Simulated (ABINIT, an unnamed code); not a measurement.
# Ca2H6Ru (Fm-3m): changed settings of a GW run in ABINIT

A base run on Ca2H6Ru (Fm-3m), then changed inputs.

Method: LDA and many-body steps on it, plane waves, in ABINIT 10.8.3.

**1. Set-up**

It takes space group Fm-3m (No. 225, cubic). The conventional cell has a = 7.193 Å, b = 7.193 Å, c = 7.193 Å, α = 90.00°, β = 90.00°, γ = 90.00°. Ca has 12 H at 2.54 Å nearest. Nearest to H lie 1 Ru at 1.71 Å and 4 H at 2.41 Å and 4 Ca at 2.54 Å. Nearest to Ru lie 6 H at 1.71 Å. Farther neighbours are not listed.

Coordinates:

```cif
data_structure
_symmetry_space_group_name_H-M 'Fm-3m'
_symmetry_Int_Tables_number 225
_cell_length_a 7.1934
_cell_length_b 7.1934
_cell_length_c 7.1934
_cell_angle_alpha 90.000
_cell_angle_beta 90.000
_cell_angle_gamma 90.000
_cell_volume 372.22
loop_
_atom_site_label
_atom_site_type_symbol
_atom_site_symmetry_multiplicity
_atom_site_Wyckoff_symbol
_atom_site_fract_x
_atom_site_fract_y
_atom_site_fract_z
_atom_site_occupancy
Ca1 Ca 8 c 0.25000 0.25000 0.75000 1
H1 H 24 e 0.00000 0.00000 0.76290 1
Ru1 Ru 4 a 0.00000 0.00000 0.00000 1
```

The cell and positions are those that the Materials Project relaxed with its own functionals (PBE, PBE+U or r2SCAN), kept fixed.

**2. Screening, 2×2×2 mesh, 82 bands, screening to 114.3 eV**

This step: ABINIT 10.8.3; RPA screening on LDA, plane waves, norm-conserving pseudopotentials.

The RPA dielectric matrix is built and inverted for each q.

The input, run.abi:

```
acell 3*1.0 Angstrom
rprim 
  -0.000000000000 3.596686060000 3.596686060000
  3.596686060000 -0.000000000000 3.596686060000
  3.596686060000 3.596686060000 -0.000000000000
ntypat 3
znucl 20 1 44
natom 9
typat 1 1 2 2 2 2 2 2 3
xred 
  0.750000000000 0.750000000000 0.750000000000
  0.250000000000 0.250000000000 0.250000000000
  0.762900690000 0.762900690000 0.237099310000
  0.237099310000 0.762900690000 0.237099310000
  0.762900690000 0.237099310000 0.237099310000
  0.237099310000 0.237099310000 0.762900690000
  0.762900690000 0.237099310000 0.762900690000
  0.237099310000 0.762900690000 0.762900690000
  0.000000000000 0.000000000000 0.000000000000
pp_dirpath "pseudos"
pseudos "Ca.upf, H.upf, Ru.upf"
ecut 40
ngkpt 2 2 2
nshiftk 1
shiftk 0 0 0
kptopt 1
chksymbreak 0
istwfk *1
occopt 1
irdwfk 1
optdriver 3
nband 82
ecuteps 4.2
inclvkb 2
awtr 1
symchi 1
indata_prefix "in"
outdata_prefix "out"
tmpdata_prefix "tmp"
```

Started as:

```sh
OMP_NUM_THREADS=1 mpirun -n 4 abinit run.abi > log
```

Log:

```text
.Version 10.8.3 of ABINIT. v10.8.2 released Aug 2026.

 Symmetries : space group Fm -3 m (#225); Bravais cF (face-center cubic)
[... echo of the input left out ...]
== DATASET  1 ==================================================================
-   mpi_nproc: 4, omp_nthreads: 1 (-1 if OMP is not activated)

--- !DatasetInfo
iteration_state: {dtset: 1, }
dimensions: {natom: 9, nkpt: 3, mband: 82, nsppol: 1, nspinor: 1, nspden: 1, mpw: 7640, }
cutoff_energies: {ecut:  40.0, pawecutdg:  -1.0, }
electrons: {nelect:   4.20000000E+01, charge:   0.00000000E+00, occopt:   1.00000000E+00, tsmear:   1.00000000E-02, }

 SCREENING: Calculation of the susceptibility and dielectric matrices

 Based on a program developped by R.W. Godby, V. Olevano, G. Onida, and L. Reining.
 Incorporated in ABINIT by V. Olevano, G.-M. Rignanese, and M. Torrent.
.Using double precision arithmetic ; gwpc =  8

[... cell and pseudopotentials left out ...]
--------------------------------------------------------------------------------

 ==== K-mesh for the wavefunctions ====
 Number of points in the irreducible wedge :     3
[... list of points left out ...]
 Together with 48 symmetry operations and time-reversal symmetry
 yields     8 points in the full Brillouin Zone.

 ==== Q-mesh for the screening function ====
 Number of points in the irreducible wedge :     3
[... list of points left out ...]
 Together with 48 symmetry operations and time-reversal symmetry
 yields     8 points in the full Brillouin Zone.

 setmesh: FFT mesh size selected  =    36x   36x   36
          total number of points  =        46656

 vcoul_init : cutoff-mode = AUXILIARY_FUNCTION
 q-points for optical limit:   1
     1)      0.000010    0.000020    0.000030

- screening: taking advantage of time-reversal symmetry
- Maximum band index for partially occupied states nbvw = 21
- Remaining bands to be divided among processors   nbcw = 61
- Number of bands treated by each node ~15

 Number of electrons calculated from density =   42.0000; Expected =   42.0000
 average of density, n =  0.066883
 r_s =    1.5283
 omega_plasma =   24.9467 [eV]

 calculating chi0 at frequencies [eV] :
  1    0.000000E+00    0.000000E+00
  2    0.000000E+00    2.494670E+01

--------------------------------------------------------------------------------
  q-point number  1        q = ( 0.000000, 0.000000, 0.000000) [r.l.u.]
--------------------------------------------------------------------------------
[... chi0 elements left out ...]
 For q-point:  0.000010 0.000020 0.000030
  dielectric constant =   5.0964
  dielectric constant without local fields =   6.1056

  Average fulfillment of the sum rule on Im[epsilon] for q-point    1 :     50.73  [%]
[... wings left out ...]
  q-point number  2        q = ( 0.500000, 0.000000, 0.000000) [r.l.u.]
--------------------------------------------------------------------------------
[... chi0 elements left out ...]
  Average fulfillment of the sum rule on Im[epsilon] for q-point    2 :     58.46  [%]

 [... 1 further q-points ...]
```

It took 11 s on 4 MPI ranks of Intel Xeon Platinum 8488C (Sapphire Rapids), shared host; peak memory 0.95 GiB.

Numbers from this step:

- ε∞ with local fields, on this mesh, along the program's q direction: 5.096
- the same without local fields: 6.106
- plasma frequency: 24.95 eV
- plane waves in the screening matrix: 259

Local fields lower ε∞ by 17 %. On a Γ-centred mesh this coarse the value itself is usually too large, while a short band sum pulls it down.

**3. Base**

The self-energy is evaluated for the states that the input lists, and the levels follow from it, in one-shot runs by the linearised quasiparticle equation.

This step: G0W0 on LDA, plane waves, norm-conserving pseudopotentials.

Edit run.abi of step 2 so:

```diff
@@ -30,8 +30,17 @@
 irdwfk 1
-optdriver 3
+optdriver 4
 nband 82
+gwcalctyp 0
+ecutsigx 40
+symsigma 1
+nkptgw 2
+kptgw 
+  0.5000000000 0.5000000000 0.0000000000
+  0.0000000000 0.0000000000 0.0000000000
+bdgw 
+  20 23
+  19 23
 ecuteps 4.2
-inclvkb 2
-awtr 1
-symchi 1
+irdscr 1
+ppmodel 1
 indata_prefix "in"
```

Log:

```text
.Version 10.8.3 of ABINIT. v10.8.2 released Aug 2026.

 Symmetries : space group Fm -3 m (#225); Bravais cF (face-center cubic)
[... echo of the input left out ...]
== DATASET  1 ==================================================================
-   mpi_nproc: 4, omp_nthreads: 1 (-1 if OMP is not activated)

--- !DatasetInfo
iteration_state: {dtset: 1, }
dimensions: {natom: 9, nkpt: 3, mband: 82, nsppol: 1, nspinor: 1, nspden: 1, mpw: 7640, }
cutoff_energies: {ecut:  40.0, pawecutdg:  -1.0, }
electrons: {nelect:   4.20000000E+01, charge:   0.00000000E+00, occopt:   1.00000000E+00, tsmear:   1.00000000E-02, }

 SIGMA: Calculation of the GW corrections

 Based on a program developped by R.W. Godby, V. Olevano, G. Onida, and L. Reining.
 Incorporated in ABINIT by V. Olevano, G.-M. Rignanese, and M. Torrent.
.Using double precision arithmetic ; gwpc =  8

[... cell and pseudopotentials left out ...]
--------------------------------------------------------------------------------

 ==== K-mesh for the wavefunctions ====
 Number of points in the irreducible wedge :     3
[... list of points left out ...]
 Together with 48 symmetry operations and time-reversal symmetry
 yields     8 points in the full Brillouin Zone.

 ==== Q-mesh for screening function ====
 Number of points in the irreducible wedge :     3
[... list of points left out ...]
 Together with 48 symmetry operations and time-reversal symmetry
 yields     8 points in the full Brillouin Zone.

 vcoul_init : cutoff-mode = AUXILIARY_FUNCTION
 q-points for optical limit:   1
     1)      0.000010    0.000020    0.000030
 setmesh: FFT mesh size selected  =    60x   60x   60
          total number of points  =       216000

 Number of electrons calculated from density =   42.0000; Expected =   42.0000
 average of density, n =  0.066883
 r_s =    1.5283
 omega_plasma =   24.9467 [eV]

 === KS Band Gaps ===
  >>>> For spin  1
   Minimum direct gap =   2.2995 [eV], located at k-point      :   0.5000  0.5000  0.0000
   Fundamental gap    =   2.2995 [eV], Top of valence bands at :   0.5000  0.5000  0.0000
                                       Bottom of conduction at :   0.5000  0.5000  0.0000
 SIGMA fundamental parameters:
 PLASMON POLE MODEL  1
 number of plane-waves for SigmaX                 7631
 number of plane-waves for SigmaC and W            259
 number of plane-waves for wavefunctions          7631
 number of bands                                    82
 number of independent spin polarizations            1
 number of spinorial components                      1
 number of k-points in IBZ                           3
 number of q-points in IBZ                           3
 number of symmetry operations                      48
 number of k-points in BZ                            8
 number of q-points in BZ                            8
 number of frequencies for dSigma/dE                 9
 frequency step for dSigma/dE [eV]                0.25
 number of omega for Sigma on real axis              0
 max omega for Sigma on real axis  [eV]           0.00
 zcut for avoiding poles [eV]                     0.10

 EPSILON^-1 parameters (SCR file):
 dimension of the eps^-1 matrix on file            259
 dimension of the eps^-1 matrix used               259
 number of plane-waves for wavefunctions          7631
 number of bands                                    82
 number of q-points in IBZ                           3
 number of frequencies                               2
 number of real frequencies                          1
 number of imag frequencies                          1

 matrix elements of self-energy operator (all in [eV])

 Perturbative Calculation

--- !SelfEnergy_ee
iteration_state: {dtset: 1, }
kpoint     : [   0.500,    0.500,    0.000, ]
spin       : 1
KS_gap     :    2.300
QP_gap     :    3.533
Delta_QP_KS:    1.233
data: !SigmaeeData |
     Band     E0 <VxcDFT>   SigX SigC(E0)      Z dSigC/dE  Sig(E)    E-E0       E
       20   4.296 -18.712 -21.911   3.869   0.781  -0.281 -18.189   0.523   4.819
       21   4.296 -18.712 -21.911   3.869   0.781  -0.281 -18.189   0.523   4.819
       22   6.595 -15.238 -10.103  -2.984   0.816  -0.225 -13.482   1.756   8.351
       23   7.882 -12.575  -6.177  -3.826   0.826  -0.210 -10.449   2.126  10.008

--- !SelfEnergy_ee
iteration_state: {dtset: 1, }
kpoint     : [   0.000,    0.000,    0.000, ]
spin       : 1
KS_gap     :    4.198
QP_gap     :    6.061
Delta_QP_KS:    1.863
data: !SigmaeeData |
     Band     E0 <VxcDFT>   SigX SigC(E0)      Z dSigC/dE  Sig(E)    E-E0       E
       19   4.169 -18.325 -21.631   3.853   0.781  -0.281 -17.898   0.427   4.596
       20   4.169 -18.325 -21.631   3.853   0.781  -0.281 -17.898   0.427   4.596
       21   4.169 -18.325 -21.631   3.853   0.781  -0.281 -17.898   0.427   4.596
       22   8.367 -15.564  -8.951  -3.790   0.811  -0.233 -13.275   2.290  10.656
       23   8.367 -15.564  -8.951  -3.790   0.811  -0.233 -13.275   2.290  10.656

== END DATASET(S) ==============================================================
================================================================================

 -outvars: echo values of variables after computation  --------
           etotal      0.0000000000E+00
            nband          82
             nkpt           3
          spgroup         225
 [... the other variables as echoed above ...]

 Calculation completed.
```

Run time: 6.3 s. Hardware: 4 MPI ranks; peak memory 0.96 GiB; 24 s of CPU time.

Numbers from this step:

```yaml
g0w0_gap_on_the_points_computed: 3.532 eV
starting_gap_on_the_mesh: 2.299 eV
k_of_the_valence_top: 0.5, 0.5, 0
k_of_the_conduction_bottom: 0.5, 0.5, 0
z_at_the_valence_top: 0.781
z_at_the_conduction_bottom: 0.816
least_direct_g0w0_gap_on_the_computed_points: 3.532 eV
```

The gap on the mesh goes from 2.30 eV to 3.53 eV, a correction of +1.23 eV.

**4. Fewer bands in the self-energy**

Edit run.abi of step 3 so:

```diff
@@ -31,3 +31,3 @@
 optdriver 4
-nband 82
+nband 27
 gwcalctyp 0
```

Log:

```text
.Version 10.8.3 of ABINIT. v10.8.2 released Aug 2026.

 Symmetries : space group Fm -3 m (#225); Bravais cF (face-center cubic)
[... echo of the input left out ...]
== DATASET  1 ==================================================================
-   mpi_nproc: 4, omp_nthreads: 1 (-1 if OMP is not activated)

--- !DatasetInfo
iteration_state: {dtset: 1, }
dimensions: {natom: 9, nkpt: 3, mband: 27, nsppol: 1, nspinor: 1, nspden: 1, mpw: 7640, }
cutoff_energies: {ecut:  40.0, pawecutdg:  -1.0, }
electrons: {nelect:   4.20000000E+01, charge:   0.00000000E+00, occopt:   1.00000000E+00, tsmear:   1.00000000E-02, }

 SIGMA: Calculation of the GW corrections

 Based on a program developped by R.W. Godby, V. Olevano, G. Onida, and L. Reining.
 Incorporated in ABINIT by V. Olevano, G.-M. Rignanese, and M. Torrent.
.Using double precision arithmetic ; gwpc =  8

[... cell and pseudopotentials left out ...]
--------------------------------------------------------------------------------

 ==== K-mesh for the wavefunctions ====
 Number of points in the irreducible wedge :     3
[... list of points left out ...]
 Together with 48 symmetry operations and time-reversal symmetry
 yields     8 points in the full Brillouin Zone.

 ==== Q-mesh for screening function ====
 Number of points in the irreducible wedge :     3
[... list of points left out ...]
 Together with 48 symmetry operations and time-reversal symmetry
 yields     8 points in the full Brillouin Zone.

 vcoul_init : cutoff-mode = AUXILIARY_FUNCTION
 q-points for optical limit:   1
     1)      0.000010    0.000020    0.000030
 setmesh: FFT mesh size selected  =    60x   60x   60
          total number of points  =       216000

 Number of electrons calculated from density =   42.0000; Expected =   42.0000
[...]
number of omega for Sigma on real axis              0
 max omega for Sigma on real axis  [eV]           0.00
 zcut for avoiding poles [eV]                     0.10

 EPSILON^-1 parameters (SCR file):
 dimension of the eps^-1 matrix on file            259
 dimension of the eps^-1 matrix used               259
 number of plane-waves for wavefunctions          7631
 number of bands                                    82
 number of q-points in IBZ                           3
 number of frequencies                               2
 number of real frequencies                          1
 number of imag frequencies                          1

 matrix elements of self-energy operator (all in [eV])

 Perturbative Calculation

--- !SelfEnergy_ee
iteration_state: {dtset: 1, }
kpoint     : [   0.500,    0.500,    0.000, ]
spin       : 1
KS_gap     :    2.300
QP_gap     :    3.890
Delta_QP_KS:    1.591
data: !SigmaeeData |
     Band     E0 <VxcDFT>   SigX SigC(E0)      Z dSigC/dE  Sig(E)    E-E0       E
       20   4.296 -18.712 -21.911   5.055   0.799  -0.251 -17.228   1.484   5.780
       21   4.296 -18.712 -21.911   5.055   0.799  -0.251 -17.228   1.484   5.780
       22   6.595 -15.238 -10.103  -1.507   0.847  -0.180 -12.163   3.075   9.670
[...]
--- !SelfEnergy_ee
iteration_state: {dtset: 1, }
kpoint     : [   0.000,    0.000,    0.000, ]
spin       : 1
KS_gap     :    4.198
QP_gap     :    6.824
Delta_QP_KS:    2.627
data: !SigmaeeData |
     Band     E0 <VxcDFT>   SigX SigC(E0)      Z dSigC/dE  Sig(E)    E-E0       E
[...]
22   8.367 -15.564  -8.951  -1.905   0.854  -0.170 -11.542   4.023  12.389
       23   8.367 -15.564  -8.951  -1.905   0.854  -0.170 -11.542   4.023  12.389

== END DATASET(S) ==============================================================
================================================================================

 -outvars: echo values of variables after computation  --------
           etotal      0.0000000000E+00
            nband          27
             nkpt           3
          spgroup         225
 [... the other variables as echoed above ...]

 Calculation completed.
```

Run time: 5.1 s. Hardware: 4 MPI ranks; peak memory 0.94 GiB; 20 s of CPU time.

Numbers from this step:

| Property | Result |
| --- | --- |
| G0W0 gap on the points computed | 3.890 eV |
| starting gap on the mesh | 2.299 eV |
| k of the valence top | 0.5, 0.5, 0 |
| k of the conduction bottom | 0.5, 0.5, 0 |
| Z at the valence top | 0.799 |
| Z at the conduction bottom | 0.847 |
| least direct G0W0 gap on the computed points | 3.890 eV |

(Continued in part 2 of 2.)

[Paths, hosts, dates, memory and timing lines, banners, echoed tables and standing remarks are left out of the program output.]

[Logs are printed without paths, hosts, clocks, repeated set-up lines and the standing remarks that a program may print on its own settings, such as how far it seeks lower states.]

[Runs of the session that timed out or met a known fault of the program may be left out.]

[Hosts, paths, dates, database ids (printed as entryN), source tags and the programs' standing remarks are cut or masked in the printed files.]

[G0W0 gaps are taken among the corrected bands and points alone; a level outside them can change the order at an edge.]

[Where the unnamed code stands beside ABINIT at settings called matched, ABINIT's density can come from a denser mesh and the files from another edition; pairs whose starting gaps differed by over 0.03 eV were left out, so agreement reads better than it is.]
